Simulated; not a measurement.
**Effective band structure of EuZnGe**

Aim: the bands of EuZnGe unfolded onto the small cell's zone, to see what the superstructure does to them. Spin–orbit coupling is left out of the bands unless a step names it.

Main program and level: unnamed code; DFT, LDA+U, plane-wave PAW, default files, scalar-relativistic, in the first sound run; inputs show where later runs differ.

Report form: the programs' logs are mostly left out.

**1. Set-up**

It takes space group P6_3/mmc (No. 194, hexagonal). Conventional cell: a = 4.280 Å, b = 4.280 Å, c = 8.662 Å, α = 90.00°, β = 90.00°, γ = 120.00°. Nearest to Eu lie 6 Ge at 3.29 Å and 6 Zn at 3.29 Å. Nearest to Ge lie 3 Zn at 2.47 Å and 6 Eu at 3.29 Å. Nearest to Zn lie 3 Ge at 2.47 Å and 6 Eu at 3.29 Å. Farther neighbours are not listed.

**2. Unfolding onto the small cell**

The supercell folds the bands of 2 small cells together. Projecting each state on the small cell's wave vectors undoes that and gives the initial-state part of what angle-resolved photoemission maps, without matrix elements.

Input file input.yaml:

```yaml
crystal:
  lattice:
    - [4.2801082499, 0.0, 0.0]
    - [-2.140054125, 3.7066824754, 0.0]
    - [0.0, 0.0, 8.66232078]
  atoms:
    - { symbol: Eu, position: [0.0, 0.0, 0.0], spin: 7.0 }
    - { symbol: Eu, position: [0.0, 0.0, 0.5], spin: 7.0 }
    - { symbol: Ge, position: [0.3333333333, 0.6666666667, 0.75] }
    - { symbol: Ge, position: [0.6666666667, 0.3333333333, 0.25] }
    - { symbol: Zn, position: [0.3333333333, 0.6666666667, 0.25] }
    - { symbol: Zn, position: [0.6666666667, 0.3333333333, 0.75] }
magnetization:
  spin_polarized: true
kpoints:
  mp_grid: { grid: [12, 12, 4] }
  band_path:
    path:
      - [[0.0, 0.0, 0.0], [0.5, 0.0, 0.0], [0.333333, 0.333333, 0.0], [0.0, 0.0, 0.0], [0.0, 0.0, 0.5], [0.5, 0.0, 0.5], [0.333333, 0.333333, 0.5], [0.0, 0.0, 0.5]]
      - [[0.5, 0.0, 0.5], [0.5, 0.0, 0.0]]
      - [[0.333333, 0.333333, 0.5], [0.333333, 0.333333, 0.0]]
    npoints: 5
scf:
  occupations: { method: fermi_dirac, width: 0.05 }
  n_extra_bands: 10
hamiltonian:
  xc: lda
  pseudopotentials: { kind: paw }
  hubbard: [{ species: Eu, l: f, u_eff: 6 }]
output:
  forces: true
  stress: true
  dos:
    projected: true
    de: 0.05
    e_range: [-30, 12]
    nscf_kmesh: { grid: [12, 12, 6] }
  fatbands: true
  eigenstates:
    kpoints:
      - [0.0, 0.0, 0.0]
      - [0.05, 0.0, 0.0]
      - [0.1, 0.0, 0.0]
      - [0.15, 0.0, 0.0]
      - [0.2, 0.0, 0.0]
      - [0.25, 0.0, 0.0]
      # [... 29 more points ...]
      - [0.0, 0.0, -0.2]
      - [0.0, 0.0, -0.1]
    e_range: [-9.0, 4.0]
    unfold: { supercell_matrix: [[1, 0, 0], [0, 1, 0], [0, 0, 2]] }
```

The run is started by

```bash
$ dft run input.yaml --threads 4 --pin off --max-ram 10240MiB --backend cpu --events-out ev --progress --plain --runs-dir out
```

Run time: 87 s. Hardware: 4 threads of Arm Neoverse V2, shared host; peak memory 1.2 GiB.

This step gave:

| Property | Result |
| --- | --- |
| free energy | -32058.1901 eV |
| energy at zero smearing | -32058.1849 eV |
| smearing term TS | 0.01032 eV |
| Fermi energy | 10.29 eV |
| magnetization | 14.11 μB |
| absolute magnetization | 14.32 μB |
| site moments | 6.914, 6.914, -0.03173, -0.03173, -8.46e-5, -8.46e-5 μB |
| symmetry operations | 24 |
| pressure | -2.689 GPa |
| zero of energy | Fermi level |
| share of occupied states in no projected shell | 0.0046 of the occupied states in the window |
| DOS at the Fermi level | 1.096 states/eV/cell |

A(k,E), total, spin up over k along the path and E. Zero: Fermi level.

Values in eV⁻¹, 12 rows by 16 columns, each cell a mean:
```
0.7 0.9 0.2 0.5 1.2 0.7 1.0 0.9 1.2 0.5 1.9 1.3 0.6 0.2 0.1 0.2
2.3 1.4 1.8 1.4 0.5 0.5 0.5 1.7 2.1 2.1 0.7 0.9 0.6 0.6 0.3 0.2
1.7 1.3 1.6 0.9 0.5 0.6 1.3 1.6 1.8 0.5 0.3 0.5 1.3 1.0 1.5 2.0
6.3 6.7 6.3 6.7 7.0 7.0 6.7 6.5 6.2 6.7 6.4 6.1 6.6 8.5 8.7 7.4
1.8 1.8 1.6 1.8 1.0 1.2 1.8 2.0 1.7 2.0 1.5 1.8 1.9 1.3 1.0 1.7
0.1 0.6 0.2 0.2 1.0 0.9 0.7 0.2 0.1 0.3 0.9 0.5 1.3 0.2 0.1 0.2
0.1 0.3 0.5 0.1 0.2 0.4 0.5 0.1 0.1 0.1 0.4 0.8 0.2 0.8 0.3 0.1
0.0 0.1 0.6 0.7 1.1 0.9 0.1 0.0 0.0 0.1 0.1 0.1 0.1 0.4 0.9 1.1
0.1 0.1 0.2 0.5 0.2 0.1 0.1 0.1 0.1 0.1 0.1 0.1 0.1 0.1 0.3 0.2
0.8 0.9 1.4 1.6 1.5 1.5 1.0 0.8 0.7 0.6 0.7 0.8 1.0 1.3 1.4 1.5
4.8 4.7 4.4 4.2 4.2 4.2 4.6 4.8 4.8 5.0 4.9 4.8 4.7 4.3 4.2 4.2
0.2 0.2 0.8 1.1 1.2 1.1 0.3 0.2 0.2 0.2 0.2 0.2 0.2 0.7 1.1 1.2
```
Columns: k along the path (Å⁻¹) from 0 to 4.38 (not evenly spaced); rows upwards: E (eV) from -8.70 to 1.2.

A(k,E), total, spin dn over k along the path and E. Zero: Fermi level.

Ten even steps from '0' (0.0 eV⁻¹) to '9' (6.8 eV⁻¹), each cell a mean:
```
222100102200022331001000100000
200220110010000100044200000000
110014200000001113410110000000
544200000001134652000011000000
101232000000111010000012012243
010000100000101001000010212100
000000100001010001000000132210
000000000001010000100001100012
001000010010000000100002000000
000000001110100000010011100000
000000001100100000002210100000
000000000001000000000000010000
000000000010000000000000001100
000010012200000000000000000012
000001110000000000000000000000
000000000000000000000000000000
000000000000000000000000000000
000123322221100000000001122222
888999999989988888888889999999
554322222223445555555554322222
000000000000000000000000000000
000022222221000000000000122222
```
Columns: k along the path (Å⁻¹) from 0 to 4.38 (not evenly spaced); rows upwards: E (eV) from -8.70 to 1.2.

The electronic bands at the labelled points (eV, zero at the Fermi level; # counts the bands kept):

| point | up #30 | up #31 | up #33 | up #34 | down #15 | down #16 | down #17 | down #18 |
| --- | --- | --- | --- | --- | --- | --- | --- | --- |
| Γ | 0.06 | 0.30 | 1.01 | 1.30 | -0.29 | -0.11 | 0.71 | 0.71 |
| 0.60 of the way | -1.15 | -0.53 | 0.34 | 0.60 | -2.30 | -1.16 | -0.67 | -0.47 |
| M | -1.43 | -0.84 | -0.20 | -0.13 | -1.65 | -1.17 | -0.91 | -0.64 |
| 0.60 of the way | -1.76 | -1.10 | 0.21 | 1.68 | -2.71 | -1.91 | -0.86 | -0.67 |
| K | -1.81 | -0.90 | 0.82 | 0.82 | -3.38 | -2.02 | -0.67 | -0.67 |
| 0.60 of the way | -0.87 | -0.79 | 0.80 | 1.07 | -2.52 | -0.93 | -0.83 | -0.36 |
| Γ | 0.06 | 0.30 | 1.01 | 1.30 | -0.29 | -0.11 | 0.71 | 0.71 |
| 0.60 of the way | -0.25 | 0.52 | 1.29 | 1.33 | -0.14 | -0.14 | 0.41 | 0.41 |
| A | 0.09 | 0.09 | 1.34 | 1.34 | 0.10 | 0.10 | 0.10 | 0.10 |
| 0.60 of the way | -1.38 | -0.81 | 0.62 | 0.62 | -1.36 | -1.36 | -0.92 | -0.92 |
| L | -1.13 | -0.83 | 0.06 | 0.06 | -1.31 | -1.31 | -0.66 | -0.66 |
| 0.60 of the way | -1.74 | -0.75 | 0.25 | 0.25 | -2.39 | -2.39 | -0.59 | -0.59 |
| H | -1.81 | -0.69 | 0.27 | 0.27 | -2.77 | -2.77 | -0.54 | -0.54 |
| 0.60 of the way | -1.52 | -0.77 | 1.49 | 1.49 | -1.78 | -1.78 | -0.77 | -0.77 |
| A | 0.09 | 0.09 | 1.34 | 1.34 | 0.10 | 0.10 | 0.10 | 0.10 |
| jump to L | -1.13 | -0.83 | 0.06 | 0.06 | -1.31 | -1.31 | -0.66 | -0.66 |
| 0.60 of the way | -1.19 | -0.83 | -0.19 | -0.05 | -1.59 | -1.01 | -0.99 | -0.63 |
| M | -1.43 | -0.84 | -0.20 | -0.13 | -1.65 | -1.17 | -0.91 | -0.64 |
| jump to H | -1.81 | -0.69 | 0.27 | 0.27 | -2.77 | -2.77 | -0.54 | -0.54 |
| 0.40 of the way | -1.81 | -0.78 | 0.46 | 0.46 | -3.14 | -2.35 | -0.59 | -0.59 |
| K | -1.81 | -0.90 | 0.82 | 0.82 | -3.38 | -2.02 | -0.67 | -0.67 |

Of the projections kept (Eu s, Eu d, Eu f, Ge s, Ge p, Zn s, Zn d, not projected), the largest for each band there; the rest of the weight can lie on other orbitals:

| point | up #30 | up #31 | up #33 | up #34 | down #15 | down #16 | down #17 | down #18 |
| --- | --- | --- | --- | --- | --- | --- | --- | --- |
| Γ | Ge p 0.79 | Eu d 0.76 | Ge p 0.82 | Zn s 0.57 | Ge p 0.59 | Ge p 0.88 | Ge p 0.84 | Ge p 0.84 |
| M | Eu d 0.51 | Ge p 0.77 | Eu d 0.76 | Eu d 0.71 | Ge p 0.63 | Eu d 0.47 | Ge p 0.91 | Ge p 0.84 |
| K | Eu f 1.00 | Ge p 0.52 | Eu d 0.76 | Eu d 0.76 | Ge p 0.62 | Ge p 0.93 | Ge p 0.60 | Ge p 0.60 |
| Γ | Ge p 0.79 | Eu d 0.76 | Ge p 0.82 | Zn s 0.57 | Ge p 0.59 | Ge p 0.88 | Ge p 0.84 | Ge p 0.84 |
| A | Ge p 0.56 | Ge p 0.56 | Zn s 0.44 | Zn s 0.44 | Ge p 0.65 | Ge p 0.65 | Ge p 0.65 | Ge p 0.65 |
| L | Ge p 0.51 | Ge p 0.65 | Eu d 0.73 | Eu d 0.73 | Ge p 0.74 | Ge p 0.74 | Ge p 0.73 | Ge p 0.73 |

Peaks of A(k,E) at the labelled points: for each region the eleven nearest the zero at most, each over 6 % of that point's highest, and the highest may be left out; weight and spread sum the levels within three half widths or 0.3 eV, so near peaks share levels. Peaks of the spectral function, the first 40 of 54 rows:

| point | weight on | E (eV) | A (1/eV) | weight near the peak | rms spread of levels (eV) |
| --- | --- | --- | --- | --- | --- |
| Γ | total | -7.28 | 21.95 | 9.919 | 0.125 |
| Γ | total | -2.06 | 10.88 | 6.994 | 0.096 |
| Γ | total | -1.88 | 17.95 | 6.994 | 0.096 |
| Γ | total | -0.46 | 9.345 | 3.794 | 0.087 |
| Γ | total | -0.3 | 9.787 | 4.727 | 0.131 |
| Γ | total | -0.12 | 6.346 | 3.772 | 0.143 |
| Γ | total | 0.04 | 5.581 | 2.827 | 0.166 |
| Γ | total | 0.3 | 4.721 | 1.893 | 0.121 |
| Γ | total | 0.74 | 4.571 | 1.142 | 0.084 |
| Γ | total | 1.1 | 4.887 | 2.207 | 0.108 |
| M | total | -6.84 | 5.752 | 2.163 | 0.082 |
| M | total | -6.7 | 5.623 | 2.163 | 0.082 |
| M | total | -5.46 | 3.794 | 1.41 | 0.063 |
| M | total | -5.36 | 3.806 | 1.41 | 0.063 |
| M | total | -2.18 | 5.599 | 3.999 | 0.116 |
| M | total | -1.84 | 16.28 | 6.035 | 0.066 |
| M | total | -0.9 | 4.618 | 1.288 | 0.117 |
| M | total | -0.58 | 4.744 | 1.08 | 0.052 |
| M | total | -0.16 | 6.56 | 1.797 | 0.036 |
| M | total | 0.2 | 5.899 | 1.752 | 0.043 |
| K | total | -7.32 | 29.46 | 8.003 | 0.025 |
| K | total | -6.58 | 7.839 | 1.931 | 0.015 |
| K | total | -5.04 | 5.022 | 2.087 | 0.081 |
| K | total | -4.88 | 5.123 | 2.087 | 0.081 |
| K | total | -3.62 | 4.465 | 1.981 | 0.114 |
| K | total | -3.4 | 4.448 | 1.981 | 0.114 |
| K | total | -1.88 | 23.17 | 6.994 | 0.04 |
| K | total | 0.82 | 7.516 | 3.454 | 0.152 |
| K | total | 1.12 | 7.191 | 1.682 | 0 |
| A | total | -7.28 | 21.7 | 10.08 | 0.132 |
| A | total | -3.92 | 4.305 | 1.98 | 0.134 |
| A | total | -3.64 | 4.313 | 1.98 | 0.134 |
| A | total | -2.02 | 14.15 | 7.006 | 0.1 |
| A | total | -1.82 | 14.9 | 7.006 | 0.1 |
| A | total | 0.7 | 8.432 | 1.985 | 0.009 |
| A | total | 1 | 8.488 | 4.026 | 0.163 |
| L | total | -7.32 | 29.69 | 8.001 | 0.023 |
| L | total | -6.84 | 5.71 | 1.837 | 0.081 |
| L | total | -4.62 | 3.512 | 1.557 | 0.121 |
| L | total | -4.38 | 3.492 | 1.557 | 0.121 |

The DOS has structure finer than the step of the table below, so its rows give means over 1 eV, whole bins alone (the curve runs from -25.3 to 0.925 eV). Peaks (eV: height): total -23.8: 200, -19.1: 34.4, -7.3: 88.8, -1.9: 74.9; Zn 3d -7.3: 87.9; Eu 4f -1.9: 72.1; Ge 4p -7.4: 1.16, -4.8: 1.03, -2.0: 2.36, -0.8: 4.13; Eu 5d -8.7: 1.10, -4.9: 0.535, -0.8: 1.81, 0.6: 2.65.

* holds the states left over by the projection beside any projected weight of its own, shared among the starred shells. DOS against E, zero at the Fermi level; means over each step; 7 of 12 lines; values in states/eV/cell:

| E (eV) | total | Zn 3d | Eu 4f | Ge 4p | Eu 5d | Ge 4s | Zn 4s |
| --- | --- | --- | --- | --- | --- | --- | --- |
| -24 | 20.0 | 0.00237 | 2.7e-4 | 1.9e-4 | 0.00400 | 1.4e-4 | 0.00238 |
| -23 | 0 | 0 | 0 | 0 | 0 | 0 | 0 |
| -22 | 0 | 0 | 0 | 0 | 0 | 0 | 0 |
| -21 | 0 | 0 | 0 | 0 | 0 | 0 | 0 |
| -20 | 0 | 0 | 0 | 0 | 0 | 0 | 0 |
| -19 | 6.00 | 0.00246 | 4.0e-4 | 0.0535 | 0.0206 | 0.00872 | 0.0132 |
| -18 | 0 | 0 | 0 | 0 | 0 | 0 | 0 |
| -17 | 6.00 | 0.00420 | 3.1e-4 | 0.0759 | 0.0285 | 0.0161 | 0.0204 |
| -16 | 0 | 0 | 0 | 0 | 0 | 0 | 0 |
| -15 | 0 | 0 | 0 | 0 | 0 | 0 | 0 |
| -14 | 0 | 0 | 0 | 0 | 0 | 0 | 0 |
| -13 | 0 | 0 | 0 | 0 | 0 | 0 | 0 |
| -12 | 0 | 0 | 0 | 0 | 0 | 0 | 0 |
| -11 | 0 | 0 | 0 | 0 | 0 | 0 | 0 |
| -10 | 0.145 | 0.00881 | 9.2e-5 | 0.00117 | 0.00283 | 0.0620 | 0.0279 |
| -9 | 3.49 | 0.750 | 0.00897 | 0.0326 | 0.389 | 1.74 | 0.311 |
| -8 | 0.794 | 0.527 | 0.00155 | 0.0156 | 0.0392 | 0.192 | 0.00946 |
| -7 | 19.6 | 18.3 | 0.00985 | 0.233 | 0.218 | 0.451 | 0.156 |
| -6 | 0.0166 | 0.0106 | 0 | 1.2e-4 | 0.00136 | 0.00404 | 2.2e-4 |
| -5 | 1.53 | 0.0353 | 0.0213 | 0.578 | 0.295 | 0.0755 | 0.452 |
| -4 | 1.29 | 0.0412 | 0.0364 | 0.490 | 0.213 | 0.141 | 0.299 |
| -3 | 1.53 | 0.0291 | 0.159 | 0.675 | 0.231 | 0.107 | 0.115 |
| -2 | 15.9 | 0.0431 | 13.2 | 1.65 | 0.520 | 0.0767 | 0.0939 |
| -1 | 4.92 | 0.0641 | 0.508 | 2.78 | 1.10 | 0.0517 | 0.0616 |
| 0 | 1.79 | 0.0201 | 0.0399 | 0.561 | 0.940 | 0.00993 | 0.0190 |

This run's widths, added to any smearing of the DOS itself: Gaussian 0.6 eV, Lorentzian 0.1 eV plus 0.08 an eV of depth. The intensity by binding energy, zero at the Fermi level; values in % of the maximum within 13 eV:

| binding energy (eV) | 21.2 eV | 100 eV | 1486.7 eV | 5414.7 eV | 5950 eV |
| --- | --- | --- | --- | --- | --- |
| -1 | 1.72 | 0.804 | 0.788 | 1.45 | 1.57 |
| 0 | 19.2 | 1.99 | 2.75 | 6.67 | 7.23 |
| 1 | 78.3 | 11.6 | 15.1 | 30.5 | 32.7 |
| 2 | 81.3 | 92.8 | 92.8 | 93.3 | 93.4 |
| 3 | 22.1 | 6.20 | 7.02 | 14.4 | 15.6 |
| 4 | 18.1 | 3.12 | 3.65 | 12.0 | 13.5 |
| 5 | 20.4 | 3.95 | 3.81 | 12.3 | 13.8 |
| 6 | 15.5 | 10.6 | 6.12 | 10.3 | 11.0 |
| 7 | 83.8 | 68.9 | 36.3 | 45.5 | 47.0 |
| 8 | 40.5 | 31.1 | 17.2 | 27.9 | 29.8 |
| 9 | 19.2 | 8.47 | 6.98 | 27.8 | 31.9 |
| 10 | 4.91 | 2.87 | 2.36 | 9.09 | 10.4 |
| 11 | 2.05 | 1.55 | 1.35 | 5.32 | 6.09 |
| 12 | - | 1.12 | 1.17 | 5.52 | 6.38 |
| 13 | - | 0.958 | 1.28 | 7.22 | 8.39 |
| 14 | - | 0.944 | 1.68 | 11.2 | 13.1 |
| 15 | - | 1.08 | 2.79 | 21.8 | 25.5 |
| 16 | - | 1.60 | 6.84 | 60.8 | 71.5 |
| 17 | - | 2.50 | 13.7 | 127 | 149 |
| 18 | - | 2.35 | 9.58 | 83.9 | 98.6 |
| 19 | - | 3.26 | 13.4 | 117 | 138 |
| 20 | - | 3.72 | 8.75 | 63.3 | 74.1 |
| 21 | - | 5.57 | 6.82 | 27.2 | 31.1 |
| 22 | - | 11.3 | 10.8 | 21.4 | 23.3 |
| 23 | - | 28.5 | 25.1 | 33.0 | 34.1 |
| 24 | - | 40.4 | 35.2 | 41.9 | 42.6 |
| 25 | - | 18.4 | 16.2 | 20.2 | 20.8 |

Maxima picked by a test of local sharpness, so broad peaks and shoulders can be missing; peaks within 0.45 eV of a curve's cut are left out. Valence peaks, by row:

| photon energy (eV) | binding energy (eV) | height (% of the maximum within 13 eV) | main shell | its share (%) |
| --- | --- | --- | --- | --- |
| 21.2 | 7.3 | 100 | Zn 3d | 91.73 |
| 21.2 | 4.7 | 22.97 | Eu 5d | 57.98 |
| 21.2 | 1.85 | 87.5 | Eu 4f | 49.88 |
| 21.2 | 0.8 | 82.09 | Eu 5d | 60.2 |
| 100 | 23.75 | 42.07 | Ge 3d | 99.71 |
| 100 | 7.3 | 84.37 | Zn 3d | 99.37 |
| 100 | 1.9 | 100 | Eu 4f | 98.76 |
| 1487 | 23.75 | 36.71 | Ge 3d | 98.54 |
| 1487 | 19.1 | 13.53 | Eu 5p | 86.43 |
| 1487 | 16.95 | 13.76 | Eu 5p | 92.64 |
| 1487 | 7.3 | 43.91 | Zn 3d | 96.35 |
| 1487 | 1.9 | 100 | Eu 4f | 96.53 |
| 5415 | 23.75 | 43.87 | Ge 3d | 88.81 |
| 5415 | 19.05 | 118 | Eu 5p | 98.1 |
| 5415 | 16.95 | 127.6 | Eu 5p | 98.78 |
| 5415 | 8.7 | 31.23 | Ge 4s | 63.72 |
| 5415 | 7.25 | 51.85 | Zn 3d | 80.11 |
| 5415 | 4.6 | 14.19 | Zn 4s | 28.97 |
| 5415 | 1.85 | 100 | Eu 4f | 84.29 |
| 5950 | 23.75 | 44.66 | Ge 3d | 87.07 |
| 5950 | 19.05 | 138.7 | Eu 5p | 98.35 |
| 5950 | 16.95 | 150.1 | Eu 5p | 98.91 |
| 5950 | 8.7 | 35.63 | Ge 4s | 65.93 |
| 5950 | 7.25 | 53.14 | Zn 3d | 77.48 |
| 5950 | 4.6 | 15.99 | Zn 4s | 30.27 |
| 5950 | 1.85 | 100 | Eu 4f | 82.42 |

Shapes are the site's partial DOS without matrix elements, which overweights lines from ligand s bands. Table of intensity by emission energy less the core level's binding energy, zero at the Fermi level; read off at these points; values in % of the unpolarised maximum:

| emission energy less the core level's binding energy (eV) | Ge K-beta valence | Ge K-beta valence, E along x | Ge K-beta valence, E along y | Ge K-beta valence, E along z | Ge L3-N1 | Zn L-alpha |
| --- | --- | --- | --- | --- | --- | --- |
| -25.0 | 0.481 | 0.484 | 0.484 | 0.473 | 0.336 | 0.150 |
| -24.0 | 0.556 | 0.557 | 0.557 | 0.554 | 0.387 | 0.171 |
| -23.0 | 0.661 | 0.657 | 0.657 | 0.668 | 0.451 | 0.192 |
| -22.0 | 0.819 | 0.805 | 0.805 | 0.848 | 0.538 | 0.216 |
| -21.0 | 1.08 | 1.05 | 1.05 | 1.16 | 0.675 | 0.248 |
| -20.0 | 1.50 | 1.43 | 1.43 | 1.65 | 0.919 | 0.291 |
| -19.0 | 1.92 | 1.81 | 1.81 | 2.14 | 1.20 | 0.346 |
| -18.0 | 2.16 | 2.05 | 2.05 | 2.40 | 1.43 | 0.413 |
| -17.0 | 2.36 | 2.25 | 2.25 | 2.59 | 1.83 | 0.505 |
| -16.0 | 2.12 | 2.08 | 2.08 | 2.22 | 1.87 | 0.618 |
| -15.0 | 1.86 | 1.89 | 1.89 | 1.80 | 2.14 | 0.781 |
| -14.0 | 1.86 | 1.96 | 1.96 | 1.67 | 2.84 | 1.03 |
| -13.0 | 2.07 | 2.23 | 2.23 | 1.74 | 4.18 | 1.43 |
| -12.0 | 2.49 | 2.74 | 2.74 | 1.97 | 6.94 | 2.12 |
| -11.0 | 3.20 | 3.61 | 3.61 | 2.37 | 13.9 | 3.47 |
| -10.0 | 4.44 | 5.15 | 5.15 | 3.04 | 37.8 | 6.82 |
| -9.0 | 6.59 | 7.82 | 7.82 | 4.14 | 94.3 | 17.2 |
| -8.0 | 10.1 | 12.2 | 12.2 | 5.97 | 65.5 | 53.8 |
| -7.0 | 14.1 | 17.3 | 17.3 | 7.90 | 43.3 | 88.4 |
| -6.0 | 19.6 | 24.5 | 24.5 | 9.87 | 23.1 | 24.3 |
| -5.0 | 32.4 | 41.0 | 41.0 | 15.2 | 16.4 | 8.60 |
| -4.0 | 44.4 | 52.5 | 52.5 | 28.1 | 17.8 | 4.47 |
| -3.0 | 61.6 | 65.5 | 65.5 | 53.9 | 14.9 | 2.77 |
| -2.0 | 87.9 | 85.4 | 85.4 | 92.9 | 11.3 | 2.05 |
| -1.6 | 96.1 | 88.5 | 88.5 | 111 | 10.4 | 1.87 |
| -1.2 | 99.9 | 86.4 | 86.4 | 127 | 8.92 | 1.74 |
| -1.0 | 99.1 | 83.1 | 83.1 | 131 | 7.97 | 1.69 |
| -0.9 | 97.7 | 80.8 | 80.8 | 131 | 7.46 | 1.66 |
| 0.0 | 61.7 | 49.4 | 49.4 | 85.8 | 3.44 | 1.07 |
| 1.0 | 26.8 | 22.3 | 22.3 | 35.5 | 1.72 | 0.702 |

Sums over each group's atoms; left-over states aren't shared out by site. Site centres, by row:

| group | element | shell | occupied states | centre of occupied part (eV) | centre up to the window's top (eV) |
| --- | --- | --- | --- | --- | --- |
| Eu1 | Eu | 6s | 1.001 | -4.755 | -4.433 |
| Eu1 | Eu | 5p | 11.73 | -18.01 | -18.01 |
| Eu1 | Eu | 5d | 3.277 | -3.455 | -2.023 |
| Eu1 | Eu | 4f | 13.96 | -1.889 | -1.884 |
| Ge3 | Ge | 4s | 2.932 | -7.697 | -7.674 |
| Ge3 | Ge | 4p | 7.005 | -2.454 | -2.338 |
| Ge3 | Ge | 3d | 19.99 | -23.76 | -23.76 |
| Zn5 | Zn | 4s | 1.57 | -5.669 | -5.558 |
| Zn5 | Zn | 3d | 19.87 | -7.283 | -7.275 |

Window up to 0.9 eV. Shell moments, by row:

| element | shell | occupied states an atom | centre of occupied part (eV) | rms width of occupied part (eV) | centre up to the window's top (eV) | rms width up to the window's top (eV) |
| --- | --- | --- | --- | --- | --- | --- |
| Eu | 6s | 0.5007 | -4.755 | 3.577 | -4.433 | 3.691 |
| Eu | 5p | 5.865 | -18.01 | 1.108 | -18.01 | 1.108 |
| Eu | 6p* | 0.2096 | -3.382 | 2.983 | -2.348 | 3.094 |
| Eu | 5d | 1.639 | -3.455 | 3.401 | -2.023 | 3.344 |
| Eu | 4f | 6.98 | -1.889 | 0.3891 | -1.884 | 0.4029 |
| Ge | 4s | 1.466 | -7.697 | 2.307 | -7.674 | 2.345 |
| Ge | 4p | 3.502 | -2.454 | 2.723 | -2.338 | 2.73 |
| Ge | 3d | 9.997 | -23.76 | 0.301 | -23.76 | 0.3429 |
| Zn | 4s | 0.7852 | -5.669 | 3.056 | -5.558 | 3.139 |
| Zn | 3d | 9.935 | -7.283 | 0.6865 | -7.275 | 0.7269 |
| Zn | 4p* | 0.09494 | -1.904 | 1.885 | -0.8537 | 1.88 |

Recipe: projected DOS times atomic cross section and asymmetry factor (unpolarised light, 45° from the beam), occupied states only, Fermi edge at 20 K, a Lorentzian width of 0.1 eV growing by 0.08 eV per eV of binding energy, and a resolution of 0.6 eV. Curves are cut 10 eV under the photon energy, above any shell that the free atom's threshold puts out of reach, or at the lower edge of the window: 11.2 eV at 21.2 eV, 25.3 eV at 100 eV, 25.3 eV at 1486.7 eV, 25.3 eV at 5414.7 eV and 25.3 eV at 5950 eV. A star in tables and legends marks shells that hold the states left over by the projection (0.5 % of the filled ones), a stand-in for orbitals that the files don't project on. Matrix elements of the solid and inelastic losses aren't modelled, nor non-dipole terms, which matter above 3 keV.

How the area divides among the shells (%):

| shell | 21.2 eV | 100 eV | 1486.7 eV | 5414.7 eV | 5950 eV |
| --- | --- | --- | --- | --- | --- |
| Eu 5p | 0.0 | 1.6 | 15.8 | 58.0 | 61.1 |
| Eu 5d | 35.6 | 0.1 | 1.5 | 2.3 | 2.2 |
| Eu 4f | 10.6 | 26.6 | 27.4 | 8.9 | 7.8 |
| Ge 4s | 0.0 | 0.3 | 1.6 | 5.6 | 5.9 |
| Ge 4p | 17.7 | 0.3 | 2.0 | 3.3 | 3.3 |
| Ge 3d | 0.0 | 35.1 | 31.9 | 12.8 | 11.4 |
| Zn 4s | 0.1 | 0.1 | 0.5 | 1.5 | 1.6 |
| Zn 3d | 35.6 | 36.0 | 19.1 | 7.0 | 6.2 |

(Continued in part 2 of 2.)

[Logs are printed without paths, hosts, clocks, repeated set-up lines and the standing remarks that a program may print on its own settings, such as how far it seeks lower states.]

[Hosts, paths, dates, database ids (printed as entryN), source tags and the programs' standing remarks are cut or masked in the printed files.]

[Maps of the electrostatic potential energy from the program leave out the sawtooth potential of an applied field or a dipole correction, so their vacuum need not be flat; work functions include it.]
